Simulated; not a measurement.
**Preparing TiAl2O5 (Cmcm) as a host crystal**

Aim: the runs on the perfect crystal TiAl2O5 (Cmcm) that a defect calculation needs first.

Calculated with an electronic-structure code; plane-wave PAW DFT, LDA; single point of the host's primitive cell on a dense mesh, in the first sound run; inputs show where later runs differ.

### 1. Set-up

Symmetry: Cmcm, No. 63, orthorhombic system. Conventional cell: a = 3.574 Å, b = 9.270 Å, c = 9.542 Å, α = 90.00°, β = 90.00°, γ = 90.00°. Nearest to Ti lie 6 O at 1.82 to 2.11 Å. Nearest to Al lie 6 O at 1.82 to 2.04 Å. Nearest to O lie 3 Al at 1.84 to 1.98 Å and 1 Ti at 2.11 Å. O has 2 Al at 1.82 to 1.88 Å and 1 Ti at 1.82 Å nearest. Nearest to O lie 2 Ti at 1.93 Å and 2 Al at 2.04 Å. Farther neighbours and most contacts between anions are not listed.

### 2. Primitive cell on a dense mesh

A dense mesh gives the host's converged energy, against which the supercell's sampling is tested.

File dense/input.yaml:

```yaml
crystal:
  lattice:
    - [1.7869535181, -4.6350072688, 0.0]
    - [1.7869535181, 4.6350072688, 0.0]
    - [0.0, 0.0, 9.5420263533]
  atoms:
    - { symbol: Ti, position: [0.3136406477, 0.6863593523, 0.25] }
    - { symbol: Ti, position: [0.6863593523, 0.3136406477, 0.75] }
    - { symbol: Al, position: [0.3595497833, 0.6404502167, 0.9435507099] }
    - { symbol: Al, position: [0.6404502167, 0.3595497833, 0.0564492901] }
    - { symbol: Al, position: [0.3595497833, 0.6404502167, 0.5564492901] }
    - { symbol: Al, position: [0.6404502167, 0.3595497833, 0.4435507099] }
    - { symbol: O, position: [0.1873630507, 0.8126369493, 0.0664479442] }
    - { symbol: O, position: [0.8126369493, 0.1873630507, 0.9335520558] }
    - { symbol: O, position: [0.8126369493, 0.1873630507, 0.5664479442] }
    - { symbol: O, position: [0.1873630507, 0.8126369493, 0.4335520558] }
    - { symbol: O, position: [0.4550208185, 0.5449791815, 0.1176761701] }
    - { symbol: O, position: [0.5449791815, 0.4550208185, 0.8823238299] }
    - { symbol: O, position: [0.7342883149, 0.2657116851, 0.25] }
    - { symbol: O, position: [0.2657116851, 0.7342883149, 0.75] }
    - { symbol: O, position: [0.4550208185, 0.5449791815, 0.3823238299] }
    - { symbol: O, position: [0.5449791815, 0.4550208185, 0.6176761701] }
basis:
  ecutwfc: 420
  xc_grid: 2
hamiltonian:
  xc: lda
kpoints:
  mp_grid: { grid: [8, 8, 3] }
scf:
  occupations: { method: fermi_dirac, width: 0.01 }
  max_iter: 80
```

Launch:

```bash
$ dft run input.yaml --threads 4 --pin off --max-ram 7536MiB --backend cpu --events-out ev --progress --plain --runs-dir out
```

Numbers of over 12 decimals in the logs are rounded to 6 here.

The log of the run:

```text
Engine: dft, x86_64-unknown-linux-gnu
Pseudopotentials: kind: paw
Pseudopotential: Ti, paw, valence charge 12, recommended cutoff 420 eV (normal), Ti.paw
Pseudopotential: Al, paw, valence charge 3, recommended cutoff 420 eV (normal), Al.paw
Pseudopotential: O, paw, valence charge 6, recommended cutoff 420 eV (normal), O.paw
Functional definition: SPW92
  exchange = slater_x
  correlation = pw_c
Crystal: 16 atoms, lattice volume = 158.064 Å³
Basis set: ecut = 420 eV, 3057 PW (Γ), exchange–correlation on 72×72×128 points (8 copies of the dense FFT grid, shifted against one another)
Bands: 64, of which v1, the nominal top of the filled ones, is band 48 counted from 1 (47 counted from 0)
Symmetry: 8 space group operations
Space group: Cmcm (ITA 63), of the structure as read, at distance tolerance 5.4e-5 Å
k-points: 42 of 192
Non-local potential: Ti, projectors of the file, l = 0: 3, l = 1: 2, l = 2: 3, l = 3: 1
Non-local potential: Al, projectors of the file, l = 0: 2, l = 1: 2, l = 2: 1
Non-local potential: O, projectors of the file, l = 0: 2, l = 1: 2, l = 2: 1
PAW form: soft (Blöchl's): semilocal exchange-correlation on the pseudo side does not see the compensation charge
PAW frozen core: Ti, regenerated for the run's functional, and the local potential with it (the file was generated under x = pbe(κ = 0.804, μ = 0.219515), c = pbe(β = 0.066725))
PAW frozen core: Al, regenerated for the run's functional, and the local potential with it (the file was generated under x = pbe(κ = 0.804, μ = 0.219515), c = pbe(β = 0.066725))
PAW frozen core: O, regenerated for the run's functional, and the local potential with it (the file was generated under x = pbe(κ = 0.804, μ = 0.219515), c = pbe(β = 0.066725))
PAW one-centre angular grid: Ti, 590 points (default); XC on 64 Gauss nodes
PAW one-centre angular grid: Al, 110 points (default); XC on 64 Gauss nodes
PAW one-centre angular grid: O, 110 points (default); XC on 64 Gauss nodes
Initial density: superposition of atomic densities (neutral atoms: chi_scale 0, normalization atom), corrected by the library's trained network
Initial wavefunctions: pseudopotential atomic-orbital guess
Functional: x = slater, c = lda
SCF iter   1: F=—  HF=-12529.956168 eV  |F-HF|=—  |Δ(HF+E_count)|=         —  Δρ=1.86e-2  dr2=4.97e-1  ethr=1.77e-3  ⟨swp⟩=6.5  Hψ=11558  notcnv=0  defer=36
preconditioner: auto → Resta (q_TF=auto, 2.511 Å⁻¹)  ε∞=5.3  [insulator: Δε(μ)=2.769 eV  Ē_g=12.809 eV  σ=0.010 eV  W_gap=1.00  n_scr=40 (ndim 8)  ℏωp=26.4 eV  f_vac=0.051  D(μ)=0.00/eV (n_scr^D=0)  ε∞_Penn≈5.3]
SCF iter   2: F=—  HF=-12529.857231 eV  |F-HF|=—  |Δ(HF+E_count)|=   9.89e-2  Δρ=8.37e-3  dr2=1.00e-1  ethr=5.18e-4  ⟨swp⟩=2.0  Hψ=4491  notcnv=0  defer=456
SCF iter   3: F=—  HF=-12529.838839 eV  |F-HF|=—  |Δ(HF+E_count)|=   1.84e-2  Δρ=3.01e-3  dr2=1.04e-2  ethr=1.04e-4  ⟨swp⟩=2.5  Hψ=3628  notcnv=0  defer=78
automatic band count: iteration 3 solves 55 bands in place of 64: the levels show a gap, and the empty bands left out lie too high to hold charge; the band table lists the bands solved (type scf.n_extra_bands for more)
SCF iter   4: F=—  HF=-12529.836194 eV  |F-HF|=—  |Δ(HF+E_count)|=   2.65e-3  Δρ=1.05e-3  dr2=1.30e-3  ethr=1.08e-5  ⟨swp⟩=2.0  Hψ=3692  notcnv=0  defer=78
SCF iter   5: F=—  HF=-12529.835875 eV  |F-HF|=—  |Δ(HF+E_count)|=   3.19e-4  Δρ=3.54e-4  dr2=1.55e-4  ethr=1.35e-6  ⟨swp⟩=2.1  Hψ=3676  notcnv=0  defer=78
SCF iter   6: F=—  HF=-12529.836035 eV  |F-HF|=—  |Δ(HF+E_count)|=   1.60e-4  Δρ=9.20e-5  dr2=1.05e-5  ethr=1.62e-7  ⟨swp⟩=2.1  Hψ=3611  notcnv=0  defer=78
SCF iter   7: F=—  HF=-12529.836036 eV  |F-HF|=—  |Δ(HF+E_count)|=   1.21e-6  Δρ=3.71e-5  dr2=1.88e-6  ethr=1.10e-8  ⟨swp⟩=2.1  Hψ=3459  notcnv=0  defer=78
SCF iter   8: F=—  HF=-12529.836036 eV  |F-HF|=—  |Δ(HF+E_count)|=   2.80e-7  Δρ=1.22e-5  dr2=2.54e-7  ethr=1.95e-9  ⟨swp⟩=2.0  Hψ=3838  notcnv=0  defer=78
SCF iter   9: F=-12529.836036 eV  HF=-12529.836036 eV  |F-HF|=2.42e-8  |Δ(HF+E_count)|=   4.98e-9  Δρ=4.66e-6  dr2=4.39e-8  ethr=1.65e-10  ⟨swp⟩=2.7  Hψ=4561  notcnv=0
SCF 1 converged in 9 iterations: F = -12529.836036 eV  dr2 = 4.39e-8
  greatest PAW one-centre occupation: 0.999 electrons in one spin orbital (limit 2), on the Ti atom at site 1 (counted from 0), in its partial waves of l = 0
SCF converged after 9 iterations
Free energy (F): -12529.836036 eV
Harris-Foulkes:  -12529.836036 eV  (|F-HF|=2.42e-8)
Internal energy: -12529.836036 eV  (E = F + TS)
E sigma→0 (E₀):  -12529.836036 eV
Fermi energy:    8.455820 eV
--- Per-component energies (eV) ---
  E_band       = -452.054130
  E_kinetic    = 2425.909316
  E_local      = -6095.646311  (includes V_loc(G=0)·N_el)
  E_nonlocal   = 552.280098
  E_hartree    = 2351.589740
  E_xc         = -1089.951774
  E_vxc        = -1311.544482  (∫ρ·V_xc dr)
  E_paw        = -5243.403407  (= ΣΔE_a)
  E_vpaw       = -726.267418  (= ΣTr[D̂ρ^β])
  E_aug_tail   = 0.025561  (compensation charges beyond the density's cutoff)
  E_ewald      = -5432.483241
  E_core_change = 1.843982  (= ΣΔE_core)
  E_smearing   = -0.000000  (= −TS)
  E_closure    = -0.000000  (closes the sum)
  Σ components = -12529.836036   (vs F -12529.836036, Δ=0.00e0)
```

Wall time 3.6 s (4 threads of Intel Xeon Platinum 8488C (Sapphire Rapids), shared host); peak memory 0.78 GiB; 14 s of CPU time.

In the SCF lines HF is the Harris–Foulkes energy and dr2 the Hartree energy of the density residual, in eV; the loop may stop once dr2 is under the threshold and the program's other checks hold. Hψ counts applications of the Hamiltonian.

### 3. Self-consistent run

This step: plane-wave PAW DFT, LDA; single point of the defect-free supercell, a test of its k-points.

System of this step: TiAl2O5 (Cmcm). The cell holds 64 atoms: 8 Ti, 16 Al and 40 O. Cell: a = 7.148 Å, b = 9.270 Å, c = 9.542 Å, α = 90.0°, β = 90.0°, γ = 90.0°.

File pristine.sampling/input.yaml:

```yaml
crystal:
  lattice:
    - [7.1478140723, 0.0, 0.0]
    - [0.0, 9.2700145377, 0.0]
    - [0.0, 0.0, 9.5420263533]
  atoms:
    - { symbol: Ti, position: [0.0, 0.6863593523, 0.25] }
    - { symbol: Ti, position: [0.25, 0.1863593523, 0.25] }
    - { symbol: Ti, position: [0.0, 0.3136406477, 0.75] }
    - { symbol: Ti, position: [0.25, 0.8136406477, 0.75] }
    - { symbol: Al, position: [0.0, 0.6404502167, 0.9435507099] }
    - { symbol: Al, position: [0.25, 0.1404502167, 0.9435507099] }
    - { symbol: Al, position: [0.0, 0.3595497833, 0.0564492901] }
    - { symbol: Al, position: [0.25, 0.8595497833, 0.0564492901] }
    - { symbol: Al, position: [0.0, 0.6404502167, 0.5564492901] }
    - { symbol: Al, position: [0.25, 0.1404502167, 0.5564492901] }
    - { symbol: Al, position: [0.0, 0.3595497833, 0.4435507099] }
    - { symbol: Al, position: [0.25, 0.8595497833, 0.4435507099] }
    - { symbol: O, position: [0.0, 0.8126369493, 0.0664479442] }
    - { symbol: O, position: [0.25, 0.3126369493, 0.0664479442] }
    - { symbol: O, position: [0.0, 0.1873630507, 0.9335520558] }
    - { symbol: O, position: [0.25, 0.6873630507, 0.9335520558] }
    - { symbol: O, position: [0.0, 0.1873630507, 0.5664479442] }
    - { symbol: O, position: [0.25, 0.6873630507, 0.5664479442] }
    - { symbol: O, position: [0.0, 0.8126369493, 0.4335520558] }
    - { symbol: O, position: [0.25, 0.3126369493, 0.4335520558] }
    - { symbol: O, position: [0.0, 0.5449791815, 0.1176761701] }
    - { symbol: O, position: [0.25, 0.0449791815, 0.1176761701] }
    - { symbol: O, position: [0.0, 0.4550208185, 0.8823238299] }
    - { symbol: O, position: [0.25, 0.9550208185, 0.8823238299] }
    - { symbol: O, position: [0.0, 0.2657116851, 0.25] }
    - { symbol: O, position: [0.25, 0.7657116851, 0.25] }
    - { symbol: O, position: [0.0, 0.7342883149, 0.75] }
    - { symbol: O, position: [0.25, 0.2342883149, 0.75] }
    - { symbol: O, position: [0.0, 0.5449791815, 0.3823238299] }
    - { symbol: O, position: [0.25, 0.0449791815, 0.3823238299] }
    - { symbol: O, position: [0.0, 0.4550208185, 0.6176761701] }
    - { symbol: O, position: [0.25, 0.9550208185, 0.6176761701] }
    - { symbol: Ti, position: [0.5, 0.6863593523, 0.25] }
    - { symbol: Ti, position: [0.75, 0.1863593523, 0.25] }
    - { symbol: Ti, position: [0.5, 0.3136406477, 0.75] }
    - { symbol: Ti, position: [0.75, 0.8136406477, 0.75] }
    - { symbol: Al, position: [0.5, 0.6404502167, 0.9435507099] }
    - { symbol: Al, position: [0.75, 0.1404502167, 0.9435507099] }
    - { symbol: Al, position: [0.5, 0.3595497833, 0.0564492901] }
    - { symbol: Al, position: [0.75, 0.8595497833, 0.0564492901] }
    - { symbol: Al, position: [0.5, 0.6404502167, 0.5564492901] }
    - { symbol: Al, position: [0.75, 0.1404502167, 0.5564492901] }
    - { symbol: Al, position: [0.5, 0.3595497833, 0.4435507099] }
    - { symbol: Al, position: [0.75, 0.8595497833, 0.4435507099] }
    - { symbol: O, position: [0.5, 0.8126369493, 0.0664479442] }
    - { symbol: O, position: [0.75, 0.3126369493, 0.0664479442] }
    - { symbol: O, position: [0.5, 0.1873630507, 0.9335520558] }
    - { symbol: O, position: [0.75, 0.6873630507, 0.9335520558] }
    - { symbol: O, position: [0.5, 0.1873630507, 0.5664479442] }
    - { symbol: O, position: [0.75, 0.6873630507, 0.5664479442] }
    - { symbol: O, position: [0.5, 0.8126369493, 0.4335520558] }
    - { symbol: O, position: [0.75, 0.3126369493, 0.4335520558] }
    - { symbol: O, position: [0.5, 0.5449791815, 0.1176761701] }
    - { symbol: O, position: [0.75, 0.0449791815, 0.1176761701] }
    - { symbol: O, position: [0.5, 0.4550208185, 0.8823238299] }
    - { symbol: O, position: [0.75, 0.9550208185, 0.8823238299] }
    - { symbol: O, position: [0.5, 0.2657116851, 0.25] }
    - { symbol: O, position: [0.75, 0.7657116851, 0.25] }
    - { symbol: O, position: [0.5, 0.7342883149, 0.75] }
    - { symbol: O, position: [0.75, 0.2342883149, 0.75] }
    - { symbol: O, position: [0.5, 0.5449791815, 0.3823238299] }
    - { symbol: O, position: [0.75, 0.0449791815, 0.3823238299] }
    - { symbol: O, position: [0.5, 0.4550208185, 0.6176761701] }
    - { symbol: O, position: [0.75, 0.9550208185, 0.6176761701] }
basis:
  ecutwfc: 420
  xc_grid: 2
hamiltonian:
  xc: lda
kpoints:
  mp_grid: { grid: [1, 1, 1] }
scf:
  occupations: { method: fermi_dirac, width: 0.01 }
  max_iter: 80
```

The log of the run:

```text
[...]
Crystal: 64 atoms, lattice volume = 632.258 Å³
Basis set: ecut = 420 eV, 12331 PW (Γ), exchange–correlation on 96×128×128 points (8 copies of the dense FFT grid, shifted against one another)
Bands: 256, of which v1, the nominal top of the filled ones, is band 192 counted from 1 (191 counted from 0)
Symmetry: 32 space group operations
[...]
k-points: 1
[...]
SCF iter   1: F=—  HF=-50120.146724 eV  |F-HF|=—  |Δ(HF+E_count)|=         —  Δρ=1.92e-2  dr2=2.16e0  ethr=1.77e-3  ⟨swp⟩=6.0  Hψ=1075  notcnv=0  defer=7
[...]
SCF iter   8: F=-50119.635031 eV  HF=-50119.635032 eV  |F-HF|=4.64e-7  |Δ(HF+E_count)|=   1.27e-7  Δρ=1.04e-5  dr2=6.10e-7  ethr=1.65e-10  ⟨swp⟩=3.0  Hψ=520  notcnv=0
SCF 1 converged in 8 iterations: F = -50119.635031 eV  dr2 = 6.10e-7
[...]
SCF converged after 8 iterations
Free energy (F): -50119.635031 eV
[...]
Internal energy: -50119.635031 eV  (E = F + TS)
E sigma→0 (E₀):  -50119.635031 eV
Fermi energy:    8.471407 eV
[...]
```

Run time: 2 s. Hardware: 4 threads; peak memory 0.79 GiB.

Numbers from this step:

| Item | Value |
| --- | --- |
| energy over dense mesh | -0.004545 eV/atom |

(Continued in part 2 of 3.)

[Logs are printed without paths, hosts, clocks, repeated set-up lines and the standing remarks that a program may print on its own settings, such as how far it seeks lower states.]

[Hosts, paths, dates, database ids (printed as entryN), source tags and the programs' standing remarks are cut or masked in the printed files.]

[Runs of the host that timed out are not shown.]

[For some hosts the program warned that the k-mesh of the response run may be too coarse for force constants and the static dielectric constant; such warnings are not always shown.]
